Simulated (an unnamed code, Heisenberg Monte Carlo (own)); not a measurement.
# YCo5: a mean-field model with two kinds of site, by hand

Given the couplings of YCo5, at what temperature do the two kinds of site order in mean field, and which carries the larger order?

Method: PBEsol; plane-wave spin-polarised DFT, collinear, default PAW files, exchange couplings from one run's states, in the unnamed code.

The experiments to compare with:

For YCo5, CaCu5-type hexagonal (induction melted, annealed at 1050 C), “Magnetic properties of YCo5 compound at high pressure” (2018, arxiv:1806.04650) gives, by magnetization against temperature: ordering temperature (Curie temperature from fit of magnetization between 800 and 1000 K) about 975 K [from a mean-field square-root fit to the last few magnetization points, 800 to 1000 K].

In doubt: couplings from runs with rigid moments are approximate, which bears on exchange couplings and what follows from them.

### 1. The structure

It takes space group P6/mmm (No. 191, hexagonal). Conventional cell: a = 4.942 Å, b = 4.942 Å, c = 3.976 Å, α = 90.00°, β = 90.00°, γ = 120.00°. Nearest to Y lie 18 Co at 2.85 to 3.17 Å. Nearest to Co lie 9 Co at 2.45 to 2.85 Å and 3 Y at 2.85 Å. Co has 8 Co at 2.45 to 2.47 Å and 4 Y at 3.17 Å nearest. Farther neighbours are not listed.

### 2. The couplings

input.yaml

```yaml
crystal:
  lattice:
    - [4.942, 0.0, 0.0]
    - [-2.471, 4.2798975455, 0.0]
    - [0.0, 0.0, 3.976]
  atoms:
    - { symbol: "Y", position: [0.0, 0.0, 0.0] }
    - { symbol: Co, position: [0.3333333333, 0.6666666667, 0.0], spin: 1.5 }
    - { symbol: Co, position: [0.6666666667, 0.3333333333, 0.0], spin: 1.5 }
    - { symbol: Co, position: [0.5, 0.0, 0.5], spin: 1.6 }
    - { symbol: Co, position: [0.5, 0.5, 0.5], spin: 1.6 }
    - { symbol: Co, position: [0.0, 0.5, 0.5], spin: 1.6 }
magnetization:
  spin_polarized: true
kpoints:
  mp_grid: { grid: [10, 10, 10] }
  band_path:
    path:
      - [0.0, 0.0, 0.0]
      - [0.5, 0.0, 0.0]
      - [0.3333333333, 0.3333333333, 0.0]
      - [0.0, 0.0, 0.0]
      - [0.0, 0.0, 0.5]
      - [0.5, 0.0, 0.5]
      - [0.3333333333, 0.3333333333, 0.5]
    npoints: 11
hamiltonian:
  xc: pbesol
scf:
  occupations: { method: fermi_dirac, width: 0.1 }
  lower_state_search: "off"
output:
  write_bands: true
  eigenstates:
    nscf_kmesh: { grid: [10, 10, 10] }
    top_band: c96
    exchange_couplings: { magnetic: [{ species: Co }], moments: rigid }
checkpoint:
  read: ground.run
```

Run with:

```
> dft run input.yaml --threads 8 --pin off --max-ram 15360MiB --backend cpu --events-out ev --progress --plain --runs-dir out
```

Numbers of over 12 decimals in the logs are rounded to 6 here.

The program printed:

```text
[...]
k-point 0 ↑: bands = [... 44 lower, 13.9009, 14.1594, 14.1594, 15.0150, 15.0150, 15.0238, 16.3912, 16.6499, ... 11 higher]
  k-point 1 ↑: bands = [... 44 lower, 13.9040, 14.1774, 14.1774, 14.8965, 14.8965, 15.0238, 16.1302, 16.3861, ... 11 higher]
  k-point 2 ↑: bands = [... 44 lower, 13.9192, 14.2529, 14.2529, 14.5839, 14.5839, 15.0239, 15.0255, 16.3681, ... 11 higher]
  k-point 83 ↓: bands = [... 44 lower, 15.4884, 15.5441, 15.6821, 15.7415, 15.9532, 16.1914, 16.3136, 16.6412, ... 11 higher]
[key lines of the parts left out:]
SCF converged after 2 iterations
Magnetization: 7.1355 μB (51.5678 up, 44.4322 down)
Free energy (F): -29260.579764 eV
Fermi energy:    15.461920 eV
```

Wall time 64 s (8 threads of Intel Xeon at 2.70GHz, shared host); peak memory 1.5 GiB; 7.8 min of CPU time.

This run about the ferromagnetic state, at rigid moments, gave the couplings below, with E = −Σ J_ij e_i·e_j over ordered pairs of unit vectors. The magnetic atoms fall into two kinds: Co(A) (Co2 and Co3) and Co(B) (Co4, Co5 and Co6). For one atom of each kind the table lists the shells whose term z × |J| reaches 5 % of the larger total from either end (a cut chosen so that the result stays within 4 % of the full sum); s is +1 for parallel and −1 for opposed moments in this state.

| from | to | distance (Å) | z | s | J (meV) | z s J (meV) |
| --- | --- | --- | --- | --- | --- | --- |
| Co(A) | Co(A) | 2.85 | 3 | +1 | 6.92 | 20.8 |
| Co(A) | Co(A) | 3.98 | 2 | +1 | 3.99 | 7.98 |
| Co(A) | Co(B) | 2.45 | 6 | +1 | 17 | 102 |
| Co(A) | Co(B) | 4.27 | 12 | +1 | 1.81 | 21.7 |
| Co(B) | Co(A) | 2.45 | 4 | +1 | 17 | 68 |
| Co(B) | Co(A) | 4.27 | 8 | +1 | 1.81 | 14.5 |
| Co(B) | Co(B) | 2.47 | 4 | +1 | 15.4 | 61.6 |

### 3. The molecular fields

Let m_A and m_B be the thermal means along each atom's own direction. Each pair counts twice, so an atom of kind a feels h_a = 2 Σ_b M_ab m_b, with M_ab the sum of z s J from a to the atoms of kind b. For classical unit spins m_a ≈ h_a/(3 k_BT) near the transition, so order sets in where k_BT = (2/3) λ, with λ the largest eigenvalue of M.

| M (meV) | to Co(A) | to Co(B) |
| --- | --- | --- |
| from Co(A) | 28.74 | 123.7 |
| from Co(B) | 82.48 | 61.6 |

λ = (M_AA + M_BB)/2 + √[((M_AA − M_BB)/2)² + M_AB M_BA] = 45.17 + √[(-16.43)² + 10204] = 148 meV, so T = 2 × 147.5 / (3 × 0.08617) = 1141 K. The program, with all shells, gives 1169 K.

### 4. Summary of results

* largest eigenvalue of M: 148 meV
* mean-field temperature by hand: 1141 K
* mean-field temperature of the program: 1169 K

The 2 × 2 matrix gives a mean-field temperature of 1141 K, 2.4 % from the program's value. The eigenvector has m_B/m_A = 0.96: just below the transition both kinds order alike. With fluctuations the other estimates are 855 K by Tyablikov, 866 K by Monte Carlo (own code), smoothed heat-capacity peak and 952 K by its susceptibility peak.

**Limits.** On simple test lattices, Monte Carlo cells of this size put the heat-capacity peak about 5 % under the transition. The temperatures are classical; quantum spins would order higher, so which level comes nearest to experiment can rest on a cancellation. This exercise is set only for crystals whose listed pairs give the program's mean-field value within 4 %, so that agreement is no test of the method. Temperatures are for classical spins of fixed length. Couplings at rigid moments can miss size and sign. The cell is a database entry; whether it is the phase that this substance takes at low temperature was not checked, so the results belong to this structure alone. Left out of this account: 1 Monte Carlo run that failed a check (kept pairs that miss the full mean field or do not join the spins in all directions, a cold end out of equilibrium, or a doubtful anisotropy). The program's own search for lower states was off in the run that this rests on.

Calculation against experiment:

| quantity | measured | mean field, by hand | Tyablikov | Monte Carlo (own code), smoothed heat-capacity peak | its susceptibility peak |
| --- | --- | --- | --- | --- | --- |
| ordering temperature (K) | 975 | 1141 (+17.1 %) | 855 (-12.3 %) | 866 (-11.2 %) | 952 (-2.3 %) |

Measured values from arxiv:1806.04650 (2018).

Verdict: For the ordering temperature, of the levels listed nearest comes its susceptibility peak (-2.3 %) and farthest mean field, by hand (+17.1 %). No cell relaxation is part of this session.

[Logs and program files are shortened in this print: banners, set-up blocks, solver, clock and traceback lines can be left out without a mark of their own.]

[Logs are printed without paths, hosts, clocks, repeated set-up lines and the standing remarks that a program may print on its own settings, such as how far it seeks lower states.]

[Hosts, paths, dates, database ids (printed as entryN), source tags and the programs' standing remarks are cut or masked in the printed files.]

[Where a cell is said to come from a database of computed structures, the database is the Materials Project.]
